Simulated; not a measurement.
## Al_Th in ThSiO4 (I4_1/amd), charge −1

How does the lattice of ThSiO4 (I4_1/amd) respond to Al_Th at charge −1, and which states lie at the filling edge? The model is a cell of 96 host atoms with 1 Th taken out and 1 Al put in.

Main program and level: unnamed code; plane-wave PAW DFT, PBEsol; relaxation and single points of a defect supercell at fixed charge in a uniform background.

### 1. The starting structure

The cell holds 96 atoms: 15 Th, 16 Si, 64 O and 1 Al. Cell: a = 11.891 Å, b = 11.891 Å, c = 11.891 Å, α = 106.3°, β = 106.3°, γ = 116.0°. It derives from ThSiO4 (space group I4_1/amd). Nearest the centre at fractional (0.750, 0.750, 0.500): Al85 at 0.00 Å, O79 at 2.36 Å, O95 at 2.36 Å, O90 at 2.36 Å, O82 at 2.36 Å, O56 at 2.45 Å, O48 at 2.45 Å, O89 at 2.45 Å. The cell carries charge −1.

Screening for the image-charge correction: ε∞ = (3.70, 3.70, 3.93), ε0 = (13.49, 13.49, 12.00), from a response run on this crystal (DFPT, PBEsol) at that run's own cell.

The cell's shortest repeat is 11.9 Å.

### 2. Relaxation, PBEsol

Each atom starts 0.05 Å or so off its site in a random direction: a symmetric start keeps its symmetry, and would miss off-centre moves and Jahn–Teller distortions. Forces are taken at the zone centre alone. The cell holds 1 electron more than the neutral one, with a uniform background that keeps it neutral on the whole.

qm1.relax/input.yaml reads:

```yaml
crystal:
  lattice:
    - [-3.56516472, 3.56516472, 3.15100378]
    - [3.56516472, -3.56516472, 3.15100378]
    - [3.56516472, 3.56516472, -3.15100378]
  atoms:
    - { symbol: Th, position: [0.5, 0.5, 0.0] }
    - { symbol: Th, position: [0.25, 0.75, 0.5] }
    - { symbol: Si, position: [0.0, 0.0, 0.0] }
    - { symbol: Si, position: [0.75, 0.25, 0.5] }
    - { symbol: O, position: [0.166937, 0.344175, 0.177237] }
    - { symbol: O, position: [0.7397, 0.416937, 0.322763] }
    - { symbol: O, position: [0.094175, 0.416937, 0.677237] }
    - { symbol: O, position: [0.166937, 0.9897, 0.822763] }
    - { symbol: O, position: [0.655825, 0.833063, 0.822763] }
    - { symbol: O, position: [0.583063, 0.2603, 0.677237] }
    - { symbol: O, position: [0.583063, 0.905825, 0.322763] }
    - { symbol: O, position: [0.0103, 0.833063, 0.177237] }
  supercell: [2, 2, 2]
  defects: [{ substitution: { at: 84, symbol: Al } }]
total_charge: -1
basis:
  ecutwfc: 420
  xc_grid: 2
hamiltonian:
  xc: pbesol
  pseudopotentials: { kind: paw, paw: { folder: soft_1 }, xc_functional: pbe }
kpoints:
  mp_grid: { grid: [1, 1, 1] }
scf:
  occupations: { method: fixed }
  max_iter: 100
output:
  forces: true
  charged_corrections:
    epsilon: [3.7, 3.7, 3.93]
    static_epsilon: [13.49, 13.49, 12.0]
    defect_position: [0.75, 0.75, 0.5]
relax:
  f_tol: 0.02
  max_steps: 60
  random_displacement: { amplitude: 0.05, seed: 9350 }
checkpoint:
  write: "../qm1.relax.run"
  compress: false
  write_wavefunctions: true
  write_every: 100000
```

Started as:

```sh
$ dft run input.yaml --threads 8 --pin off --max-ram 17899MiB --backend cpu --events-out ev --progress --plain --runs-dir out
```

Numbers of over 12 decimals in the logs are rounded to 6 here.

The log of the run:

```text
[... repeated set-up lines and file paths are left out, and long positions are rounded to six places ...]
Engine: dft, aarch64-unknown-linux-gnu
Pseudopotentials: kind: paw
Pseudopotential: Th, paw, valence charge 12, recommended cutoff 420 eV (normal), soft_1/Th.paw
Pseudopotential: Si, paw, valence charge 4, recommended cutoff 420 eV (normal), soft_1/Si.paw
Pseudopotential: O, paw, valence charge 6, recommended cutoff 420 eV (normal), soft_1/O.paw
Pseudopotential: Al, paw, valence charge 3, recommended cutoff 420 eV (normal), soft_1/Al.paw
Functional definition: PBEsol
  exchange = pbesol_x
  correlation = pbesol_c
Crystal: 96 atoms, lattice volume = 1281.617 Å³
Basis set: ecut = 420 eV, 25017 PW (Γ), exchange–correlation on 160×160×160 points (8 copies of the dense FFT grid, shifted against one another)
Bands: 412, of which v1, the nominal top of the filled ones, is band 316 counted from 1 (315 counted from 0)
Symmetry: 1 space group operations
k-points: 1
Non-local potential: Th, projectors of the file, l = 0: 3, l = 1: 2, l = 2: 2, l = 3: 3
Non-local potential: Si, projectors of the file, l = 0: 2, l = 1: 2, l = 2: 1
Non-local potential: O, projectors of the file, l = 0: 2, l = 1: 2, l = 2: 1
Non-local potential: Al, projectors of the file, l = 0: 2, l = 1: 2, l = 2: 1
PAW form: soft (Blöchl's): semilocal exchange-correlation on the pseudo side does not see the compensation charge
PAW frozen core: Th, regenerated for the run's functional, and the local potential with it (the file was generated under x = pbe(κ = 0.804, μ = 0.219515), c = pbe(β = 0.066725))
PAW frozen core: Si, regenerated for the run's functional, and the local potential with it (the file was generated under x = pbe(κ = 0.804, μ = 0.219515), c = pbe(β = 0.066725))
PAW frozen core: O, regenerated for the run's functional, and the local potential with it (the file was generated under x = pbe(κ = 0.804, μ = 0.219515), c = pbe(β = 0.066725))
PAW frozen core: Al, regenerated for the run's functional, and the local potential with it (the file was generated under x = pbe(κ = 0.804, μ = 0.219515), c = pbe(β = 0.066725))
PAW one-centre angular grid: Th, 590 points (default); XC on 64 Gauss nodes
PAW one-centre angular grid: Si, 110 points (default); XC on 64 Gauss nodes
PAW one-centre angular grid: O, 110 points (default); XC on 64 Gauss nodes
PAW one-centre angular grid: Al, 110 points (default); XC on 64 Gauss nodes
Initial density: superposition of atomic densities (chi_scale 0.1, normalization cell, long waves kept (reshape's long-wave potential 0.31 eV rms))
Initial wavefunctions: pseudopotential atomic-orbital guess
Functional: x = pbesol(κ = 0.804, μ = 0.123457), c = pbesol(β = 0.046)
SCF iter   1: F=—  HF=-242459.366844 eV  |F-HF|=—  |Δ(HF+E_count)|=         —  Δρ=6.59e-2  dr2=1.02e2  ethr=3.10e-3  ⟨swp⟩=4.0  Hψ=1326  notcnv=0  defer=84
preconditioner: auto → Resta (q_TF=auto, 2.425 Å⁻¹)  ε∞=5.7  [insulator: Δε(μ)=2.056 eV  Ē_g=11.691 eV  n_scr=312 (ndim 8)  ℏωp=25.4 eV  f_vac=0.000  ε∞_Penn≈5.7]
SCF iter   2: F=—  HF=-242437.907824 eV  |F-HF|=—  |Δ(HF+E_count)|=    2.15e1  Δρ=3.52e-2  dr2=2.61e1  ethr=3.10e-3  ⟨swp⟩=5.0  Hψ=741  notcnv=0  defer=90
SCF iter   3: F=—  HF=-242431.855229 eV  |F-HF|=—  |Δ(HF+E_count)|=    6.05e0  Δρ=1.30e-2  dr2=2.71e0  ethr=3.10e-3  ⟨swp⟩=8.0  Hψ=1116  notcnv=0  defer=92
SCF iter   4: F=—  HF=-242431.427448 eV  |F-HF|=—  |Δ(HF+E_count)|=   4.28e-1  Δρ=5.20e-3  dr2=3.28e-1  ethr=4.28e-4  ⟨swp⟩=6.0  Hψ=704  notcnv=0  defer=94
SCF iter   5: F=—  HF=-242431.457040 eV  |F-HF|=—  |Δ(HF+E_count)|=   2.96e-2  Δρ=1.46e-3  dr2=3.57e-2  ethr=5.19e-5  ⟨swp⟩=5.0  Hψ=573  notcnv=0  defer=94
SCF iter   6: F=—  HF=-242431.478811 eV  |F-HF|=—  |Δ(HF+E_count)|=   2.18e-2  Δρ=1.21e-3  dr2=1.48e-2  ethr=5.65e-6  ⟨swp⟩=4.0  Hψ=699  notcnv=0  defer=94
SCF iter   7: F=—  HF=-242431.477472 eV  |F-HF|=—  |Δ(HF+E_count)|=   1.34e-3  Δρ=2.55e-4  dr2=8.31e-4  ethr=2.35e-6  ⟨swp⟩=3.0  Hψ=588  notcnv=0  defer=94
SCF iter   8: F=—  HF=-242431.480164 eV  |F-HF|=—  |Δ(HF+E_count)|=   2.69e-3  Δρ=7.47e-5  dr2=7.04e-5  ethr=1.32e-7  ⟨swp⟩=2.0  Hψ=567  notcnv=0  defer=93
SCF iter   9: F=—  HF=-242431.480205 eV  |F-HF|=—  |Δ(HF+E_count)|=   4.15e-5  Δρ=5.64e-5  dr2=3.31e-5  ethr=1.58e-9  ⟨swp⟩=6.0  Hψ=1529  notcnv=0
SCF iter  10: F=-242431.480203 eV  HF=-242431.480202 eV  |F-HF|=8.49e-7  |Δ(HF+E_count)|=   2.97e-6  Δρ=1.09e-5  dr2=1.51e-6  ethr=1.58e-9  ⟨swp⟩=3.0  Hψ=1436  notcnv=0
SCF 1 converged in 10 iterations: F = -242431.480203 eV  dr2 = 1.51e-6
  greatest PAW one-centre occupation: 0.981 electrons in one spin orbital (limit 2), on the Th atom at site 73 (counted from 0), in its partial waves of l = 0
relax step   1: F+E_penalty+E_count = -242431.48020305 eV  Δ(F+E_penalty+E_count) = +0.000e0 eV  max|allowed force component| = 4.036e0 eV/Å  Δτ_max = 0.0000 Å  (10 SCF iters, dr2 threshold 1.00e-5 eV, accepted)
[... the SCF cycles and remarks between the steps are left out from here to the last step ...]
relax step   2: F+E_penalty+E_count = -242433.47446717 eV  Δ(F+E_penalty+E_count) = -1.994e0 eV  max|allowed force component| = 2.450e0 eV/Å  Δτ_max = 0.1921 Å  (7 SCF iters, dr2 threshold 1.00e-4 eV, accepted)
relax step   3: F+E_penalty+E_count = -242435.00360465 eV  Δ(F+E_penalty+E_count) = -1.529e0 eV  max|allowed force component| = 6.103e-1 eV/Å  Δτ_max = 0.2000 Å  (7 SCF iters, dr2 threshold 1.00e-4 eV, accepted)
relax step   4: F+E_penalty+E_count = -242435.25960458 eV  Δ(F+E_penalty+E_count) = -2.560e-1 eV  max|allowed force component| = 5.414e-1 eV/Å  Δτ_max = 0.2000 Å  (7 SCF iters, dr2 threshold 2.33e-5 eV, accepted)
relax step   5: F+E_penalty+E_count = -242435.35043118 eV  Δ(F+E_penalty+E_count) = -9.083e-2 eV  max|allowed force component| = 3.757e-1 eV/Å  Δτ_max = 0.0675 Å  (6 SCF iters, dr2 threshold 1.83e-5 eV, accepted)
relax step   6: F+E_penalty+E_count = -242435.47995245 eV  Δ(F+E_penalty+E_count) = -1.295e-1 eV  max|allowed force component| = 4.099e-1 eV/Å  Δτ_max = 0.1485 Å  (5 SCF iters, dr2 threshold 6.79e-5 eV, accepted)
relax step   7: F+E_penalty+E_count = -242435.64978323 eV  Δ(F+E_penalty+E_count) = -1.698e-1 eV  max|allowed force component| = 3.155e-1 eV/Å  Δτ_max = 0.1951 Å  (6 SCF iters, dr2 threshold 8.09e-5 eV, accepted)
relax step   8: F+E_penalty+E_count = -242435.76322018 eV  Δ(F+E_penalty+E_count) = -1.134e-1 eV  max|allowed force component| = 2.821e-1 eV/Å  Δτ_max = 0.1952 Å  (6 SCF iters, dr2 threshold 5.90e-5 eV, accepted)
relax step   9: F+E_penalty+E_count = -242435.77909659 eV  Δ(F+E_penalty+E_count) = -1.588e-2 eV  max|allowed force component| = 1.115e-1 eV/Å  Δτ_max = 0.0292 Å  (5 SCF iters, dr2 threshold 4.71e-5 eV, accepted)
relax step  10: F+E_penalty+E_count = -242435.78842494 eV  Δ(F+E_penalty+E_count) = -9.328e-3 eV  max|allowed force component| = 1.997e-2 eV/Å  Δτ_max = 0.0289 Å  (6 SCF iters, dr2 threshold 1.94e-6 eV, accepted)
iter 1 solved again at ethr=8.96e-11 eV; its pass at ethr=3.10e-3 eV (dr2=5.66e-7 eV) is discarded
SCF iter   1: F=—  HF=-242435.788004 eV  |F-HF|=—  |Δ(HF+E_count)|=         —  Δρ=7.28e-6  dr2=5.63e-7  ethr=8.96e-11  ⟨swp⟩=1.0  Hψ=928  notcnv=0  defer=91
SCF iter   2: F=—  HF=-242435.788425 eV  |F-HF|=—  |Δ(HF+E_count)|=   4.21e-4  Δρ=2.53e-6  dr2=1.08e-7  ethr=8.91e-11  ⟨swp⟩=2.0  Hψ=623  notcnv=0  defer=91
SCF iter   3: F=-242435.788425 eV  HF=-242435.788425 eV  |F-HF|=3.08e-8  |Δ(HF+E_count)|=   3.84e-8  Δρ=1.49e-6  dr2=4.92e-8  ethr=1.58e-11  ⟨swp⟩=4.0  Hψ=1006  notcnv=0
SCF 11 converged in 3 iterations: F = -242435.788425 eV  dr2 = 4.92e-8
relax step  11: F+E_penalty+E_count = -242435.78842519 eV  Δ(F+E_penalty+E_count) = -2.455e-7 eV  max|allowed force component| = 1.998e-2 eV/Å  Δτ_max = 0.0000 Å  (3 SCF iters, accepted)
NSCF: frozen V_eff on 1 k-points
the band table was solved once a step of the walk had ended and its energy, with any forces and stress, was formed, with the checks that follow a solve (1943 applications of the Hamiltonian). They found nothing against the state; [...]
SCF converged after 3 iterations
Free energy (F): -242435.788425 eV
Harris-Foulkes:  -242435.788425 eV  (|F-HF|=3.08e-8)
Internal energy: -242435.788425 eV  (E = F + TS)
E sigma→0 (E₀):  -242435.788425 eV
Fermi energy:    7.397156 eV
--- Per-component energies (eV) ---
  E_band       = -910.556566
  E_kinetic    = 14992.676511
  E_local      = -30789.568711  (includes V_loc(G=0)·N_el)
  E_nonlocal   = 5981.232576
  E_hartree    = 10907.936561
  E_xc         = -14423.643316
  E_vxc        = -9363.115982  (∫ρ·V_xc dr)
  E_paw        = -193573.549972  (= ΣΔE_a)
  E_vpaw       = -3547.703934  (= ΣTr[D̂ρ^β])
  E_aug_tail   = 0.050412  (compensation charges beyond the density's cutoff)
  E_ewald      = -35535.761626
  E_core_change = 4.839139  (= ΣΔE_core)
  E_smearing   = -0.000000  (= −TS)
  E_closure    = -0.000000  (closes the sum)
  E_deformation_potential = -17.128762  (in the stress; not in F)
  Σ components = -242435.788425   (vs F -242435.788425, Δ=0.00e0)
--- Forces (eV/Å), atoms counted from 1 ---
  atom   1  Th     0.00508011    -0.00342181    -0.00221556
  atom   2  Th     0.00350390    -0.00510762    -0.00604934
  [... 45 atoms left out ...]
  atom  48  O      0.00138825    -0.00107037    -0.01191988
  [... 7 atoms left out ...]
  atom  56  O      0.00141846    -0.00693696     0.01439362
  [... 22 atoms left out ...]
  atom  79  O     -0.00587360     0.01734353     0.00228709
  [... 1 atom left out ...]
  atom  81  O     -0.00863540     0.00690678     0.00860286
  atom  82  O     -0.01635997    -0.00152941    -0.00042761
  [... 2 atoms left out ...]
  atom  85  Al     0.00434514    -0.00599210     0.00059004
  [... 1 atom left out ...]
  atom  87  Si     0.00931648     0.00751833    -0.00833579
  [... 1 atom left out ...]
  atom  89  O      0.00020768     0.00123744    -0.01061311
  atom  90  O      0.00004599     0.01688763    -0.00551077
  [... 4 atoms left out ...]
  atom  95  O     -0.01997693     0.00345343     0.00292280
  [... 1 atom left out ...]
  max |Σ_I F_I| component: 5.20e-5 eV/Å
--- Charged-cell corrections in eV (Makov–Payne, q = -1.000 e, ε = [13.490, 13.490, 12.000]) ---
  F (periodic)     = -242435.788425  (uncorrected; the corrections below are reported, never added to it)
  E_corr1          = +0.147555  (monopole, q²α_M/2ε̄L, of the cell on which ε is isotropic)
  F Makov-Payne    = -242435.640870  (F + E_corr1; no measured alignment; for a localised charge, not one spread in a band: unchecked)
  no potential alignment in this run, which stands beside a crystal: run the host's input off dft write-host-input, and read the two finished runs by dft place-levels (neither reads a slab, a wire or a sheet, whose cell leaves a vacuum)
--- Band table (eV) ---
  k-point 0: bands = ["-29.4392", "-29.4359", "-29.3826", "-29.3191", [... 404 left out ...] "13.4895", "13.5013", "13.5157", "13.5488"]
--- Relaxed structure (11 steps of the walk, 11 accepted, 0 SCFs on fresh bases) ---
  F+E_penalty+E_count = -242435.78842519 eV   max|allowed force component| = 1.998e-2 eV/Å
  atoms:
    - { symbol: Th, position: [0.252174, 0.248052, 0.000438] }
    - { symbol: Th, position: [0.127765, 0.377202, 0.251426] }
    [... 45 atoms left out ...]
    - { symbol: O, position: [0.028138, 0.932713, 0.602447] }
    [... 7 atoms left out ...]
    - { symbol: O, position: [0.567671, 0.471864, 0.398656] }
    [... 22 atoms left out ...]
    - { symbol: O, position: [0.551450, 0.717007, 0.349211] }
    [... 1 atom left out ...]
    - { symbol: O, position: [0.814670, 0.899708, 0.431473] }
    - { symbol: O, position: [0.790266, 0.626609, 0.333498] }
    [... 2 atoms left out ...]
    - { symbol: Al, position: [0.707459, 0.792900, 0.500483] }
    [... 1 atom left out ...]
    - { symbol: Si, position: [0.506519, 0.507145, 0.497796] }
    [... 1 atom left out ...]
    - { symbol: O, position: [0.600717, 0.685541, 0.569437] }
    - { symbol: O, position: [0.873722, 0.710089, 0.667494] }
    [... 4 atoms left out ...]
    - { symbol: O, position: [0.783186, 0.948836, 0.651773] }
    [... 1 atom left out ...]
```

Elapsed: 55 s, on 8 threads of Arm Neoverse V2, shared host; peak memory 1.9 GiB.

The steps of the relaxation:

```
step  energy less that of the first step (eV)  largest force component (eV/Å)
   1                                   0.0000                          4.0362
   2                                  -1.9943                          2.4503
   3                                  -3.5234                          0.6103
   4                                  -3.7794                          0.5414
   5                                  -3.8702                          0.3757
   6                                  -3.9997                          0.4099
   7                                  -4.1696                          0.3155
   8                                  -4.2830                          0.2821
   9                                  -4.2989                          0.1115
  10                                  -4.3082                          0.0200
  11                                  -4.3082                          0.0200
```

The atoms that moved most (Å, from the sites as typed, ahead of the random displacement, the mean shift of all atoms taken out):

```
atom      dx      dy      dz  length
Al85   0.608  -0.607   0.001   0.859
 O89  -0.169  -0.111   0.316   0.375
 O81   0.113   0.168  -0.315   0.374
 O56  -0.147  -0.041  -0.163   0.223
 O48   0.045   0.146   0.161   0.222
 O72   0.129  -0.017   0.088   0.157
 O32   0.016  -0.127  -0.089   0.156
Th50   0.100   0.002   0.081   0.128
```

The largest force component ends at 0.0200 eV/Å, within the tolerance of 0.02 eV/Å. The energy fell by 4.31 eV, counted from the randomly displaced start.

Neighbours of Al85 at the end:

```
atom  distance (Å)
 O79         1.799
 O95         1.799
 O89         1.915
 O81         1.915
 O82         3.069
 O90         3.069
 O48         3.080
 O56         3.084
```

[end of part 1 of 2]

[Logs are printed without paths, hosts, clocks, repeated set-up lines and the standing remarks that a program may print on its own settings, such as how far it seeks lower states.]

[Hosts, paths, dates, database ids (printed as entryN), source tags and the programs' standing remarks are cut or masked in the printed files.]

[A defect's name tells the site on which it was built; relaxed atoms can leave that site.]

[For some hosts the program warned that the k-mesh of the response run may be too coarse for force constants and the static dielectric constant; such warnings are not shown here.]
